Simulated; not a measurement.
# Lattice dynamics of SiO2 (P3_221)

Wanted: phonon frequencies of SiO2 (P3_221) and what follows from them.

Program: an electronic-structure code. Level of theory: DFT PBE, scalar-relativistic, plane waves, PAW; PAW set soft_1. Results are calculated unless marked as measured.

## 1. The starting structure

It takes space group P3_221 (No. 154, trigonal). The conventional cell has a = 4.916 Å, b = 4.916 Å, c = 5.408 Å, α = 90.00°, β = 90.00°, γ = 120.00°. Nearest to Si lie 4 O at 1.61 Å. Nearest to O lie 2 Si at 1.61 Å. Farther neighbours and most contacts between anions are not listed.

## 2. Bringing the structure to rest

The cell and atoms are relaxed, since residual forces and stress would shift the frequencies.

input.yaml

```yaml
crystal:
  lattice:
    - [4.91636, 0.0, 0.0]
    - [-2.45818, 4.2576926541, 0.0]
    - [0.0, 0.0, 5.4084]
  atoms:
    - { symbol: Si, position: [0.46973, 0.0, 0.6666666667] }
    - { symbol: Si, position: [0.0, 0.46973, 0.3333333333] }
    - { symbol: Si, position: [0.53027, 0.53027, 0.0] }
    - { symbol: O, position: [0.41354, 0.26758, 0.78558] }
    - { symbol: O, position: [0.73242, 0.14596, 0.4522466667] }
    - { symbol: O, position: [0.85404, 0.58646, 0.1189133333] }
    - { symbol: O, position: [0.26758, 0.41354, 0.21442] }
    - { symbol: O, position: [0.14596, 0.73242, 0.5477533333] }
    - { symbol: O, position: [0.58646, 0.85404, 0.8810866667] }
kpoints:
  mp_grid: { grid: [6, 6, 4] }
hamiltonian:
  xc: pbe
  pseudopotentials: { kind: paw, paw: { folder: soft_1 } }
scf:
  occupations: { method: gaussian, width: 0.02 }
output:
  forces: true
  stress: true
  eigenvalues: true
  write_density: true
  write_potential: true
  elf: true
  volumetric_format: npy
relax:
  adjacent_minimum: "off"
  f_tol: 0.005
  max_steps: 80
  cell: { stress_tol: 0.05 }
```

Launch:

```console
$ dft run input.yaml --threads 8 --pin off --max-ram 15360MiB --backend cpu --events-out ev --progress --plain --runs-dir out
```

Numbers of over 12 decimals in the logs are rounded to 6 here.

Output:

```text
Engine: dft, aarch64-unknown-linux-gnu
Pseudopotentials: kind: paw
Pseudopotential: Si, paw, valence charge 4, recommended cutoff 420 eV (normal), soft_1/Si.paw
Pseudopotential: O, paw, valence charge 6, recommended cutoff 420 eV (normal), soft_1/O.paw
Functional definition: PBE
  parameter kappa = 0.804
  parameter beta = 0.066725
  exchange = pbe_x(kappa = kappa, mu = beta*pi^2/3)
  correlation = pbe_c(beta = beta)
Crystal: 9 atoms, lattice volume = 113.211 Å³
Basis set: ecut = 420 eV, 2209 PW (Γ), exchange–correlation on 72×72×80 points (8 copies of the dense FFT grid, shifted against one another)
Bands: 33, of which v1, the nominal top of the filled ones, is band 24 counted from 1 (23 counted from 0)
Symmetry: 6 space group operations
Space group: P3221 (ITA 154), of the structure as read, at distance tolerance 4.8e-5 Å
k-points: 24 of 144 (time reversal used)
Non-local potential: Si, projectors of the file, l = 0: 2, l = 1: 2, l = 2: 1
Non-local potential: O, projectors of the file, l = 0: 2, l = 1: 2, l = 2: 1
PAW form: soft (Blöchl's): semilocal exchange-correlation on the pseudo side does not see the compensation charge
PAW one-centre angular grid: Si, 110 points (default); XC on 64 Gauss nodes
PAW one-centre angular grid: O, 110 points (default); XC on 64 Gauss nodes
Initial density: superposition of atomic densities (chi_scale 0.1, normalization cell, long waves kept (reshape's long-wave potential 0.01 eV rms))
Initial wavefunctions: pseudopotential atomic-orbital guess
Functional: x = pbe(κ = 0.804, μ = 0.219515), c = pbe(β = 0.066725)
SCF iter   1: F=—  HF=-5327.298834 eV  |F-HF|=—  |Δ(HF+E_count)|=         —  Δρ=1.35e-1  dr2=1.83e1  ethr=3.10e-3  ⟨swp⟩=7.1  Hψ=4142  notcnv=0
preconditioner: auto → Resta (q_TF=auto, 2.365 Å⁻¹)  ε∞=2.8  [insulator: Δε(μ)=7.394 eV  Ē_g=18.249 eV  σ=0.020 eV  W_gap=1.00  n_scr=22 (ndim 8)  ℏωp=24.2 eV  f_vac=0.003  D(μ)=0.00/eV (n_scr^D=0)  ε∞_Penn≈2.8]
SCF iter   2: F=—  HF=-5322.201950 eV  |F-HF|=—  |Δ(HF+E_count)|=    5.10e0  Δρ=4.37e-2  dr2=9.38e-1  ethr=3.10e-3  ⟨swp⟩=4.0  Hψ=2075  notcnv=0  defer=63
SCF iter   3: F=—  HF=-5322.143047 eV  |F-HF|=—  |Δ(HF+E_count)|=   5.89e-2  Δρ=2.17e-2  dr2=2.87e-1  ethr=1.95e-3  ⟨swp⟩=2.0  Hψ=882  notcnv=0  defer=63
SCF iter   4: F=—  HF=-5322.162661 eV  |F-HF|=—  |Δ(HF+E_count)|=   1.96e-2  Δρ=1.86e-3  dr2=3.44e-3  ethr=5.98e-4  ⟨swp⟩=3.0  Hψ=1457  notcnv=0  defer=63
SCF iter   5: F=—  HF=-5322.166847 eV  |F-HF|=—  |Δ(HF+E_count)|=   4.19e-3  Δρ=6.74e-4  dr2=3.97e-4  ethr=7.18e-6  ⟨swp⟩=2.9  Hψ=1519  notcnv=0  defer=63
SCF iter   6: F=—  HF=-5322.166959 eV  |F-HF|=—  |Δ(HF+E_count)|=   1.12e-4  Δρ=1.03e-4  dr2=1.31e-5  ethr=8.27e-7  ⟨swp⟩=2.0  Hψ=1307  notcnv=0  defer=63
SCF iter   7: F=—  HF=-5322.166971 eV  |F-HF|=—  |Δ(HF+E_count)|=   1.22e-5  Δρ=1.84e-5  dr2=3.31e-7  ethr=2.74e-8  ⟨swp⟩=2.0  Hψ=1309  notcnv=0  defer=63
[...]
SCF 10 converged in 4 iterations: F = -5322.265496 eV  dr2 = 6.78e-11
  greatest PAW one-centre occupation: 0.859 electrons in one spin orbital (limit 2), on the O atom at site 7 (counted from 0), in its partial waves of l = 0
relax step  10: F+E_penalty+E_count = -5322.26549609 eV  Δ(F+E_penalty+E_count) = -2.637e-3 eV  max|allowed force component| = 2.146e-3 eV/Å  Δτ_max = 0.0000 Å  P = +0.002 GPa  Ω = 120.268 Å³  stress off target by 4.03e-3 GPa  SCF on the basis re-selected at this cell (its energy is not comparable with the rows above)  (4 SCF iters)
basis re-selected at this cell: Δ(F+E_penalty+E_count) = -2.637e-3 eV, ΔP = +0.016 GPa vs the last step (what re-selecting the basis moved, of the pressure what is left beyond the Pulay correction that the steps carried, after the strain that the cell walked since its last selection, with what the two solves' SCF thresholds leave and, on support functions, any second-order correction that the steps lacked; it is no m [...]
SCF converged after 4 iterations
Free energy (F): -5322.265496 eV
Harris-Foulkes:  -5322.265496 eV  (|F-HF|=1.05e-9)
Internal energy: -5322.265496 eV  (E = F + TS)
E sigma→0 (E₀):  -5322.265496 eV
Fermi energy:    4.807364 eV
--- Per-component energies (eV) ---
  E_band       = -230.019863
  E_kinetic    = 1163.240819
  E_local      = -3032.594072  (includes V_loc(G=0)·N_el)
  E_nonlocal   = 379.091267
  E_hartree    = 1114.601793
  E_xc         = -601.907984
  E_vxc        = -695.460305  (∫ρ·V_xc dr)
  E_paw        = -2517.897538  (= ΣΔE_a)
  E_vpaw       = -273.506073  (= ΣTr[D̂ρ^β])
  E_aug_tail   = 0.005021  (compensation charges beyond the density's cutoff)
  E_ewald      = -1826.804803
  E_smearing   = -0.000000  (= −TS)
  E_closure    = 0.000000  (closes the sum)
  Σ components = -5322.265496   (vs F -5322.265496, Δ=0.00e0)
--- Forces (eV/Å), atoms counted from 1 ---
  atom   1  Si    -0.00156925     0.00000000    -0.00000000
  atom   2  Si     0.00078462    -0.00135901     0.00000000
  atom   3  Si     0.00078462     0.00135901    -0.00000000
  atom   4  O      0.00171868    -0.00131570    -0.00058960
  atom   5  O      0.00028009     0.00214628    -0.00058960
  atom   6  O     -0.00199877    -0.00083057    -0.00058960
  atom   7  O     -0.00199877     0.00083057     0.00058960
  atom   8  O      0.00171868     0.00131570     0.00058960
  atom   9  O      0.00028009    -0.00214628     0.00058960
  max |Σ_I F_I| component: 1.33e-17 eV/Å
--- Stress (GPa, compression-positive) ---
        0.000278       0.000000       0.000000
        0.000000       0.000278      -0.000000
        0.000000      -0.000000       0.004031
  P = ⅓ Tr σ = 0.0015 GPa (0.015 kbar)
--- Band table (eV; the first three rows and the last of 24) ---
  k-point 0: bands = [... 20 lower, 1.0194, 1.4633, 1.6366, 1.6366, 7.6496, 11.0571, 11.0571, 11.3195, ... 5 higher]
  k-point 1: bands = [... 20 lower, 0.9727, 1.5875, 1.7026, 1.8943, 8.2277, 10.7910, 10.9489, 10.9752, ... 5 higher]
  k-point 2: bands = [... 20 lower, 0.8362, 1.8360, 1.8360, 1.8433, 9.5468, 9.5468, 10.7659, 11.5462, ... 5 higher]
  k-point 23: bands = [... 20 lower, 1.0653, 1.2049, 1.4008, 1.4008, 10.3701, 11.5333, 11.5333, 11.7782, ... 5 higher]
--- Relaxed structure (8 steps of the walk, 8 accepted, 2 SCFs on fresh bases) ---
  F+E_penalty+E_count = -5322.26549609 eV   max|allowed force component| = 2.146e-3 eV/Å   (the final SCF, on the basis selected at the relaxed cell)
  cell:  # Å, volume = 120.2676 Å³
    - [5.020701, -7.722783720355314e-18, 1.4505472890514904e-17]
    - [-2.510350, 4.348055, -7.252736445257452e-18]
    - [1.5957212161338538e-17, 0, 5.509211]
  atoms:
    - { symbol: Si, position: [0.476469, -2.143945985560532e-19, 0.666667] }
    - { symbol: Si, position: [-2.8815003521044646e-17, 0.476469, 0.333333] }
    - { symbol: Si, position: [0.523531, 0.523531, -4.227033982640194e-19] }
    - { symbol: O, position: [0.414433, 0.255880, 0.794468] }
    - { symbol: O, position: [0.744120, 0.158553, 0.461135] }
    - { symbol: O, position: [0.841447, 0.585567, 0.127801] }
    - { symbol: O, position: [0.255880, 0.414433, 0.205532] }
    - { symbol: O, position: [0.158553, 0.744120, 0.538865] }
    - { symbol: O, position: [0.585567, 0.841447, 0.872199] }
```

Elapsed: 15 s, on 8 threads of Arm Neoverse V1, shared host; peak memory 0.52 GiB; 1.8 min of CPU time.

Step by step:

```
step  energy less that of the first step (eV)  largest force component (eV/Å)  pressure (GPa)  volume (Å³)
   1                                   0.0000                          0.3352            7.01       113.21
   2                                  -0.0586                          0.1806            3.54       115.35
   3                                  -0.0777                          0.0296            0.09       117.73
   4                                  -0.0790                          0.0310            0.26       118.44
   5                                  -0.0785                          0.0138           -0.02       119.22
   6                                  -0.0785                          0.0008            0.00       119.25
   7                                  -0.0972                          0.0008            0.28       119.25
   8                                  -0.0964                          0.0040            0.03       120.03
   9                                  -0.0959                          0.0021           -0.01       120.27
 10*                                  -0.0985                          0.0021            0.00       120.27
```

Relaxation steps marked * repeat the geometry before them on a plane-wave basis chosen anew for their cell, so energy and pressure can jump there. The log counts 2 steps on a newly chosen plane-wave basis, not all of them marked here; energy and pressure can jump at such steps.

The run keeps the 6 symmetry operations that it works with, so distortions that break them were not tested.

```
conventional cell, symmetrised  before  after  change
                         a (Å)   4.916  5.021  +2.1 %
                         b (Å)   4.916  5.021  +2.1 %
                         c (Å)   5.408  5.509  +1.9 %
              volume (Å³/atom)   12.58  13.36  +6.2 %
```

The atoms that moved most (Å, as changes of fractional coordinates times the final cell):

```
atom      dx      dy      dz  length
  O9   0.027  -0.055  -0.049   0.078
  O6  -0.061  -0.004   0.049   0.078
  O7  -0.061   0.004  -0.049   0.078
  O4   0.034  -0.051   0.049   0.078
  O5   0.027   0.055   0.049   0.078
  O8   0.034   0.051  -0.049   0.078
 Si1   0.034   0.000   0.000   0.034
 Si2  -0.017   0.029   0.000   0.034
```

The relaxed structure:

```cif
data_structure
_symmetry_space_group_name_H-M 'P 1'
_symmetry_Int_Tables_number 1
_cell_length_a 5.0207
_cell_length_b 5.0207
_cell_length_c 5.5092
_cell_angle_alpha 90.000
_cell_angle_beta 90.000
_cell_angle_gamma 120.000
_cell_volume 120.27
loop_
_atom_site_label
_atom_site_type_symbol
_atom_site_fract_x
_atom_site_fract_y
_atom_site_fract_z
_atom_site_occupancy
Si1 Si 0.47647 0.00000 0.66667 1
Si2 Si 0.00000 0.47647 0.33333 1
Si3 Si 0.52353 0.52353 0.00000 1
O4 O 0.41443 0.25588 0.79447 1
O5 O 0.74412 0.15855 0.46113 1
O6 O 0.84145 0.58557 0.12780 1
O7 O 0.25588 0.41443 0.20553 1
O8 O 0.15855 0.74412 0.53887 1
O9 O 0.58557 0.84145 0.87220 1
```

A gap read on the k-mesh alone can miss the band edges.

Numbers from this step:

| Quantity | Value |
| --- | --- |
| pressure | 0.001529 GPa |
| gap on the k-mesh | 5.684 eV |
| volume per atom | 13.36 Å³ |
| direct gap on mesh | 6.013 eV |

Valence density in the ac plane at fractional y = 0.159, with atoms of O within 0.2 Å of it. It is the smooth field of the valence electrons, not physical close to the nuclei.

Ten steps, logarithmic in the rise over the least value, from '0' (0.0 e/Å³) to '9' (7.3 e/Å³), each cell a mean:
```
00123432100000
00146653211000
00257875321000
00247875321100
00135654333210
00012333455431
00001123578752
10000013589963
10000002589863
11000001357642
11110000133321
12210000011111
11210000000000
01110000000000
00011110000000
```
Columns run along a (5.0 Å), rows up along c (5.5 Å). Atoms in or near the plane, at fractional coordinates: O at (0.74, 0.46).

Electrostatic potential energy in the ac plane at fractional y = 0.159, with atoms of O within 0.2 Å of it. With pseudopotentials it is smooth inside the atoms' cores, unlike the true potential.

Ten even steps from '0' (-31 eV) to '9' (10 eV), each cell a mean:
```
99999999999999
99996468899999
99982026788999
99983024468999
99997541147999
99999852257899
99999876631289
99999988600049
99999999710059
99999999974589
99999999999899
99999999999999
99999999999999
99999999999999
99999999999999
```
Columns run along a (5.0 Å; values clipped at the 3rd and 97th percentile), rows up along c (5.5 Å). Atoms in or near the plane, at fractional coordinates: O at (0.74, 0.46).

ELF in the ac plane at fractional y = 0.159, with atoms of O within 0.2 Å of it. It is the smooth field of the valence electrons, not physical close to the nuclei.

Ten even steps from '0' (0.01) to '9' (0.83), each cell a mean:
```
00147863000100
00489996201100
01699998411100
01699999411000
00378996234310
00134552488863
10000113899996
10000015984797
00000005897896
01210003799972
14541000367630
36652000012100
35531000000000
13210000000000
00001320000000
```
Columns run along a (5.0 Å), rows up along c (5.5 Å). Atoms in or near the plane, at fractional coordinates: O at (0.74, 0.46).

In this step the volume went from 12.58 to 13.36 Å³/atom.

## 3. Relaxing to small forces for the phonons

Phonons need a cell at rest on their own settings, so the relaxation is repeated with tight tolerances on forces and stress on the k mesh and occupations of the first response run.

input.yaml

```yaml
crystal:
  lattice:
    - [5.0207009776, 0.0, 0.0]
    - [-2.5103504888, 4.3480545914, 0.0]
    - [0.0, 0.0, 5.5092110346]
  atoms:
    - { symbol: Si, position: [0.4764686373, 0.0, 0.6666666667] }
    - { symbol: Si, position: [0.0, 0.4764686373, 0.3333333333] }
    - { symbol: Si, position: [0.5235313627, 0.5235313627, 0.0] }
    - { symbol: O, position: [0.4144326252, 0.2558798253, 0.7944680493] }
    - { symbol: O, position: [0.7441201747, 0.1585528, 0.461134716] }
    - { symbol: O, position: [0.8414472, 0.5855673748, 0.1278013826] }
    - { symbol: O, position: [0.2558798253, 0.4144326252, 0.2055319507] }
    - { symbol: O, position: [0.1585528, 0.7441201747, 0.538865284] }
    - { symbol: O, position: [0.5855673748, 0.8414472, 0.8721986174] }
kpoints:
  mp_grid: { grid: [6, 6, 4] }
hamiltonian:
  xc: pbe
  pseudopotentials: { kind: paw, paw: { folder: soft_1 } }
scf:
  occupations: { method: fixed }
output:
  forces: true
  stress: true
  eigenvalues: true
relax:
  adjacent_minimum: "off"
  f_tol: 0.001
  max_steps: 60
  cell: { stress_tol: 0.01 }
```

Output:

```text
[...]
Crystal: 9 atoms, lattice volume = 120.268 Å³
Basis set: ecut = 420 eV, 2365 PW (Γ), exchange–correlation on 72×72×80 points (8 copies of the dense FFT grid, shifted against one another)
Bands: 33, of which v1, the nominal top of the filled ones, is band 24 counted from 1 (23 counted from 0)
Symmetry: 6 space group operations
[...]
k-points: 24 of 144 (time reversal used)
[...]
- { symbol: Si, position: [8.326672684688674e-17, 0.476617, 0.333333] }
    - { symbol: Si, position: [0.523383, 0.523383, 0] }
    - { symbol: O, position: [0.414466, 0.255607, 0.794685] }
    - { symbol: O, position: [0.744393, 0.158860, 0.461352] }
    - { symbol: O, position: [0.841140, 0.585534, 0.128019] }
    - { symbol: O, position: [0.255607, 0.414466, 0.205315] }
    - { symbol: O, position: [0.158860, 0.744393, 0.538648] }
    - { symbol: O, position: [0.585534, 0.841140, 0.871981] }
[key lines of the parts left out:]
SCF converged after 6 iterations
Free energy (F): -5322.265417 eV
Fermi energy:    1.960279 eV
P = ⅓ Tr σ = 0.0043 GPa (0.043 kbar)
```

Elapsed: 7.3 s, on 8 threads; peak memory 0.51 GiB; 53 s of CPU time.

Little changed from the start: no atom moved by 0.005 Å and no cell edge by 0.1 %.

Numbers from this step:

- pressure: 0.004319 GPa
- volume per atom: 13.37 Å³

The largest force component left is 0.64 meV/Å and the pressure is 0.004 GPa, within the tolerances set. The cell now holds 13.37 Å³/atom.

[end of part 1 of 2]

[Logs are printed without paths, hosts, clocks, repeated set-up lines and the standing remarks that a program may print on its own settings, such as how far it seeks lower states.]

[Hosts, paths, dates, database ids (printed as entryN), source tags and the programs' standing remarks are cut or masked in the printed files.]
